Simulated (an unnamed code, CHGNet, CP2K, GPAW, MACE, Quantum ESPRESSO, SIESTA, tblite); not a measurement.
# Running I-4 (COD entry) Al2CdS4, size series (56 atoms) with tblite

How do the settings of tblite change the result for I-4 (COD entry) Al2CdS4, size series (56 atoms)? A plane-wave run serves as the yardstick.

Program: tblite 0.8.0. Level of theory: the method is named at each step. Results are calculated unless marked as measured.

### 1. Starting point

The cell holds 56 atoms: 16 Al, 8 Cd and 32 S. Its edges and angles: a = 11.128 Å, b = 11.128 Å, c = 10.320 Å, α = 90.0°, β = 90.0°, γ = 90.0°. It derives from Al2CdS4 (I-4 (measured, COD)), repeated 2×2×1. I-4 (COD entry) Al2CdS4 (cell 5.564, 5.564, 10.32, 90, 90, 90), 2 x 2 x 1 conventional cells; every coordinate displaced by a Gaussian of 0.08 Å. Then every atom was moved at random, 0.03 Å r.m.s. a Cartesian component.

The yardstick, on the same geometry:

```
method                                           : Kohn-Sham DFT, PBE, SSSP efficiency 1.3.0 pseudopotentials, plane waves (Quantum ESPRESSO 7.5); sssp-pbe-1.3.0-efficiency, cutoffs 45/360 Ry, Γ point
r.m.s. force component                           : 1.267 eV/Å
longest force                                    : 4.471 eV/Å
pressure                                         : 1.073 GPa
gap (highest filled to lowest empty level) : 2.17 eV
time                                             : 2.4 min on 4 MPI ranks of Arm Neoverse V2, shared host
CPU time                                         : 9.5 min
```

### 2. GFN1-xTB

Method: GFN1-xTB tight binding, diagonalisation.

run.py reads:

```python
import numpy as np
from ase.io import read
from tblite.ase import TBLite

atoms = read("structure.xyz")
atoms.calc = TBLite(method="GFN1-xTB", electronic_temperature=580, accuracy=1.0, max_iterations=250, mixer_damping=0.1, verbosity=1)
energy = atoms.get_potential_energy()
forces = atoms.get_forces()
print(f"energy {energy:.6f} eV")
print("forces (eV/A)")
for i, (a, f) in enumerate(zip(atoms, forces)):
    print(f"{i:4d} {a.symbol:2s} {f[0]:10.5f} {f[1]:10.5f} {f[2]:10.5f}")
stress = -atoms.get_stress(voigt=False) * 160.21766
print("stress (GPa, compression positive)")
for row in stress:
    print(" ".join(f"{x:10.4f}" for x in row))
print("charges (e)")
print(np.array2string(atoms.get_charges(), precision=4, suppress_small=True, max_line_width=110, threshold=100000))
```

structure.xyz reads:

```xyz
56
Lattice="11.12800 0.00000 0.00000 0.00000 11.12800 0.00000 0.00000 0.00000 10.32000" Properties=species:S:1:pos:R:3 pbc="T T T"
Al 0.09704 2.78990 2.60931
Al 2.74472 0.00445 7.71926
Al 0.12908 0.07767 10.23610
Al 2.75106 2.84365 5.03998
Cd 2.79279 2.81928 10.26396
Cd 11.12121 11.06702 5.18745
S 1.55247 1.29775 1.29960
S 4.24533 4.30954 1.25894
S 1.37642 4.28383 8.93093
S 4.04603 1.40591 8.97572
S 4.03546 4.11291 6.38261
S 1.27961 1.49594 6.29345
S 4.17556 1.43829 3.83563
S 1.44775 4.13294 3.73336
Al 0.01758 8.37304 2.59496
Al 2.68196 5.43024 7.78737
Al 0.06298 5.57691 0.12745
Al 2.90808 8.54953 5.13957
Cd 2.85978 8.35713 0.11703
Cd 11.10997 5.48176 5.22223
S 1.43996 6.85819 1.31446
S 4.10979 9.77862 1.48835
S 1.41570 9.66489 8.86116
S 4.12849 7.00585 8.95023
S 4.16098 9.79053 6.65207
S 1.36385 6.92607 6.57436
S 4.07674 6.92418 3.84585
S 1.40914 9.67502 3.68713
Al 5.53896 2.71768 2.56473
Al 8.61051 10.90399 7.81389
Al 5.60540 0.09937 10.31257
Al 8.49589 2.71390 5.04080
Cd 8.38183 2.77933 0.00031
Cd 5.45328 0.08435 5.05525
S 7.03512 1.50540 1.33242
S 9.72242 4.24722 1.37225
S 6.94131 4.07863 9.05487
S 9.71141 1.33391 8.96983
S 9.64408 4.13617 6.48643
S 6.91294 1.53544 6.44030
S 9.54415 1.39345 3.89281
S 7.09966 4.22608 3.60674
Al 5.57257 8.27400 2.44501
Al 8.38384 5.59994 7.62679
Al 5.53907 5.61975 0.02291
Al 8.39318 8.41266 5.08229
Cd 8.32308 8.46351 0.03406
Cd 5.48978 5.56378 5.24968
S 6.78875 6.85396 1.33293
S 9.78329 9.79876 1.38247
S 6.86141 9.78441 8.93908
S 9.86575 6.97670 8.99966
S 9.80099 9.51155 6.42048
S 6.95200 7.07407 6.40480
S 9.62694 6.88100 3.71272
S 7.02600 9.70417 3.83264
```

Command:

```bash
$ OMP_NUM_THREADS=1 python run.py > output.txt
```

What it wrote:

```text
------------------------------------------------------------
  cycle        total energy    energy error   density error
------------------------------------------------------------
      1     -145.1806232584  -1.4515509E+02   5.7091863E-01
      2     -147.9583596331  -2.7777364E+00   4.2578918E-01
      3     -148.6257895068  -6.6742987E-01   2.4154258E-01
      4     -148.8513719364  -2.2558243E-01   1.1167657E-01
      5     -148.9216304660  -7.0258530E-02   3.1580954E-02
      6     -148.9472283850  -2.5597919E-02   1.3045480E-02
      7     -148.9506490329  -3.4206479E-03   3.9883923E-03
      8     -148.9508051772  -1.5614431E-04   1.4809877E-03
      9     -148.9508408355  -3.5658301E-05   7.3155109E-04
     10     -148.9508457489  -4.9133909E-06   4.6855377E-04
     11     -148.9508476227  -1.8737747E-06   2.2695226E-04
     12     -148.9508476965  -7.3822974E-08   1.1693937E-04
     13     -148.9508477246  -2.8152016E-08   6.3652699E-05
     14     -148.9508476944   3.0207275E-08   5.3064520E-05
     15     -148.9508477511  -5.6698724E-08   1.9419571E-05
------------------------------------------------------------
energy -4053.159017 eV
forces (eV/A)
   0 Al   -0.79903   -0.39477   -0.64691
   1 Al   -0.56577    0.41426    0.01903
   2 Al   -0.08108   -0.67702    0.18379
   3 Al   -0.03171   -0.53781    0.39043
   4 Cd   -0.34324    1.15484    0.58129
   5 Cd   -0.25953   -0.29059   -0.85306
   6 S    -2.53425   -0.34439    0.70523
   7 S     0.96753   -0.52113    0.86366
   8 S    -1.94794   -0.17610    1.13402
   9 S     1.63974   -2.44880   -0.88826
  10 S    -1.71331   -0.78092    1.07905
  11 S     2.68009    0.82129    1.22676
  12 S    -2.01268    2.69311   -1.72866
  13 S     0.43037   -1.08692   -0.36478
  14 Al   -0.68766   -1.02285   -0.45579
  15 Al    1.34249    2.17341   -1.41465
  16 Al   -0.65306    0.11498   -0.60592
  17 Al   -0.41930   -1.22925    0.08391
  18 Cd   -0.37202    0.02405   -0.51534
  19 Cd    0.17981    0.68657   -0.38136
  20 S    -1.91713   -0.14884    0.95837
  21 S     2.58304    1.11896    0.18671
  22 S    -0.83496    2.19943    0.20305
  23 S     0.97583   -2.53543   -0.52737
[...]
48 S     0.02145    0.15561    0.03569
  49 S     2.09043    0.76321    0.15573
  50 S    -0.18638    1.62667   -0.20982
  51 S    -0.24833   -1.79629   -0.09577
  52 S    -1.36971   -0.11744    1.10868
  53 S     2.09652    0.30338    0.80375
  54 S     0.15089    2.18092   -0.01638
  55 S    -0.08305   -1.60615   -0.72155
stress (GPa, compression positive)
   -1.0075     0.4372    -0.3323
    0.4372    -0.8296     0.6264
   -0.3323     0.6264     0.5156
charges (e)
[ 0.2124  0.2143  0.1978  0.2237  0.2519  0.2464 -0.1597 -0.1849 -0.1635 -0.1618 -0.1562 -0.188  -0.1514
 -0.137   0.2137  0.2271  0.2133  0.2065  0.2485  0.2271 -0.1667 -0.1633 -0.1641 -0.1948 -0.1333 -0.2052
 -0.1686 -0.1568  0.2224  0.2205  0.2097  0.2027  0.2713  0.2345 -0.1529 -0.1582 -0.196  -0.1461 -0.15
 -0.2295 -0.1548 -0.2036  0.2169  0.2055  0.2163  0.2128  0.2146  0.2253 -0.133  -0.1739 -0.1414 -0.1846
 -0.1295 -0.1656 -0.1753 -0.1854]
```

Banners, paths, timers and routine set-up lines are dropped from the logs unmarked, and long logs keep their key lines alone; longer cuts are marked.

Against the reference:

- r.m.s. force component: 1.194 eV/Å
- r.m.s. difference of force components: 280.6 meV/Å
- longest difference of force vectors: 764.1 meV/Å
- force difference over r.m.s. force: 22.15 %
- slope of forces against the reference's: 0.92
- correlation of force components: 0.9757
- pressure: -0.4405 GPa
- pressure difference: -1.513 GPa

Length of the force difference by element (eV/Å):

| element | atoms | mean | most |
| --- | --- | --- | --- |
| Al | 16 | 0.35 | 0.62 |
| Cd | 8 | 0.29 | 0.38 |
| S | 32 | 0.56 | 0.76 |

The surroundings of Cd48, picked at random, nearest first, numbered as they follow in the input and with coordinates relative to it.

| atom | x | y | z | distance (Å) | bonds | Mulliken charge (e) | Fx | Fy | Fz (eV/Å) |
| --- | --- | --- | --- | --- | --- | --- | --- | --- | --- |
| Cd48 | 0.00 | 0.00 | 0.00 | 0.00 | 4 | 0.23 | 0.91 | -0.23 | -0.76 |
| S11 | -1.45 | -1.45 | 1.13 | 2.35 | 3 | -0.16 | -1.71 | -0.78 | 1.08 |
| S54 | 1.46 | 1.51 | 1.16 | 2.40 | 3 | -0.17 | 2.10 | 0.30 | 0.80 |
| S27 | -1.41 | 1.36 | -1.40 | 2.41 | 3 | -0.17 | -0.37 | 2.47 | -0.39 |
| S42 | 1.61 | -1.34 | -1.64 | 2.66 | 3 | -0.20 | -0.44 | -1.96 | 0.57 |
| Al44 | 2.89 | 0.04 | 2.38 | 3.75 | 4 | 0.21 | -0.52 | 0.22 | 0.84 |
| Al16 | -2.81 | -0.13 | 2.54 | 3.79 | 4 | 0.23 | 1.34 | 2.17 | -1.41 |
| Al4 | -2.74 | -2.72 | -0.21 | 3.87 | 4 | 0.22 | -0.03 | -0.54 | 0.39 |
| Al43 | 0.08 | 2.71 | -2.80 | 3.90 | 4 | 0.22 | -0.69 | 0.64 | 1.30 |
| Al29 | 0.05 | -2.85 | -2.68 | 3.91 | 4 | 0.22 | 0.77 | 1.41 | 0.03 |
| Al18 | -2.58 | 2.99 | -0.11 | 3.95 | 4 | 0.21 | -0.42 | -1.23 | 0.08 |

Atoms are counted from 1 here, from 0 in the log.

Forces lie 22 % from the reference's.

### 3. GFN2-xTB

Method: GFN2-xTB tight binding, diagonalisation.

Changes to run.py since step 2:

```diff
@@ -5,3 +5,3 @@
 atoms = read("structure.xyz")
-atoms.calc = TBLite(method="GFN1-xTB", electronic_temperature=580, accuracy=1.0, max_iterations=250, mixer_damping=0.1, verbosity=1)
+atoms.calc = TBLite(method="GFN2-xTB", electronic_temperature=580, accuracy=1.0, max_iterations=250, mixer_damping=0.1, verbosity=1)
 energy = atoms.get_potential_energy()
```

structure.xyz is that of step 2.

What it wrote:

```text
------------------------------------------------------------
  cycle        total energy    energy error   density error
------------------------------------------------------------
      1     -122.6008356437  -1.2310634E+02   4.8755999E-01
      2     -124.5954560683  -1.9946204E+00   4.1991521E-01
      3     -127.2677817269  -2.6723257E+00   2.6710517E-01
[...]
34     -128.9410939865   2.6155647E-09   2.0138205E-05
     35     -128.9410939946  -8.0868574E-09   1.4120221E-05
------------------------------------------------------------
energy -3508.665883 eV
forces (eV/A)
   0 Al   -0.95414   -0.52351   -0.80368
   1 Al   -0.70449    0.62818   -0.00041
   2 Al   -0.07173   -0.60699    0.19911
[...]
54 S     0.29449    1.69007    0.07359
  55 S    -0.32029   -1.04764   -0.64654
stress (GPa, compression positive)
   -2.7858     0.5010    -0.3808
    0.5010    -2.5943     0.8384
   -0.3808     0.8384    -2.3980
charges (e)
[ 0.5075  0.4916  0.4847  0.4917  0.2877  0.2784 -0.2995 -0.3624 -0.3251 -0.2992 -0.3101 -0.352  -0.3109
 -0.273   0.4987  0.5054  0.4957  0.5039  0.2961  0.2881 -0.3302 -0.3161 -0.3037 -0.3639 -0.2615 -0.3814
 -0.322  -0.3053  0.5078  0.5092  0.5097  0.4812  0.3059  0.2965 -0.3014 -0.3026 -0.3704 -0.2857 -0.3184
 -0.3924 -0.3025 -0.3729  0.4975  0.5148  0.492   0.4872  0.2754  0.2967 -0.2787 -0.3221 -0.2925 -0.3453
 -0.2719 -0.3325 -0.336  -0.3618]
```

Against the reference:

* r.m.s. force component: 1.072 eV/Å
* r.m.s. difference of force components: 349.4 meV/Å
* longest difference of force vectors: 1292 meV/Å
* force difference over r.m.s. force: 27.59 %
* slope of forces against the reference's: 0.8204
* correlation of force components: 0.9689
* pressure: -2.593 GPa
* pressure difference: -3.665 GPa

Against the first run (22 %), the force difference from the reference is 28 % (35 SCF steps against 15).

### 4. All runs compared

Differences are against the plane-wave reference, forces as r.m.s. over components; share is that over the reference's r.m.s. force, slope the least-squares factor from reference forces to these. Total energies of different programs have different zeros and aren't compared.

| run | Δ force, r.m.s. (meV/Å) | share (%) | slope | Δ pressure (GPa) | cores | CPU time | memory (GiB) |
| --- | --- | --- | --- | --- | --- | --- | --- |
| reference | - | - | - | - | 4 | 9.5 min | 3.1 |
| tblite GFN1-xTB | 281 | 22.2 | 0.920 | -1.51 | 1 | - | - |
| tblite GFN2-xTB | 349 | 27.6 | 0.820 | -3.67 | 1 | - | - |

CPU time is summed over cores on a shared host, where runs went side by side, so it is rough. Memory under MPI is the largest rank's times the ranks.

### 5. Summary of results

```yaml
nearest_in_forces: tblite GFN1-xTB, 22 %
```

**Reading.** Tight binding differs by 22 % (tblite GFN1-xTB) to 28 % (tblite GFN2-xTB); it is another model, with fitted parameters of its own, and the xTB methods hold dispersion. Of the electronic-structure runs, tblite GFN1-xTB comes nearest, at 22 %; its pressure misses by -1.5 GPa. Periodic xTB results under one method name differ between programs and library versions. The reference's pressure holds the uncorrected Pulay stress of its 45 Ry basis, so small pressure differences, and their order, may be the reference's own error. The electronic-structure runs sample only Γ, in a cell whose shortest periodic width is 10 Å.

[Also dropped from logs without a mark: logging warnings of Python, and SIESTA's first energy breakdown and zero terms.]

[Logs are printed without paths, hosts, clocks, repeated set-up lines and the standing remarks that a program may print on its own settings, such as how far it seeks lower states.]

[Hosts, paths, dates, database ids (printed as entryN), source tags and the programs' standing remarks are cut or masked in the printed files.]
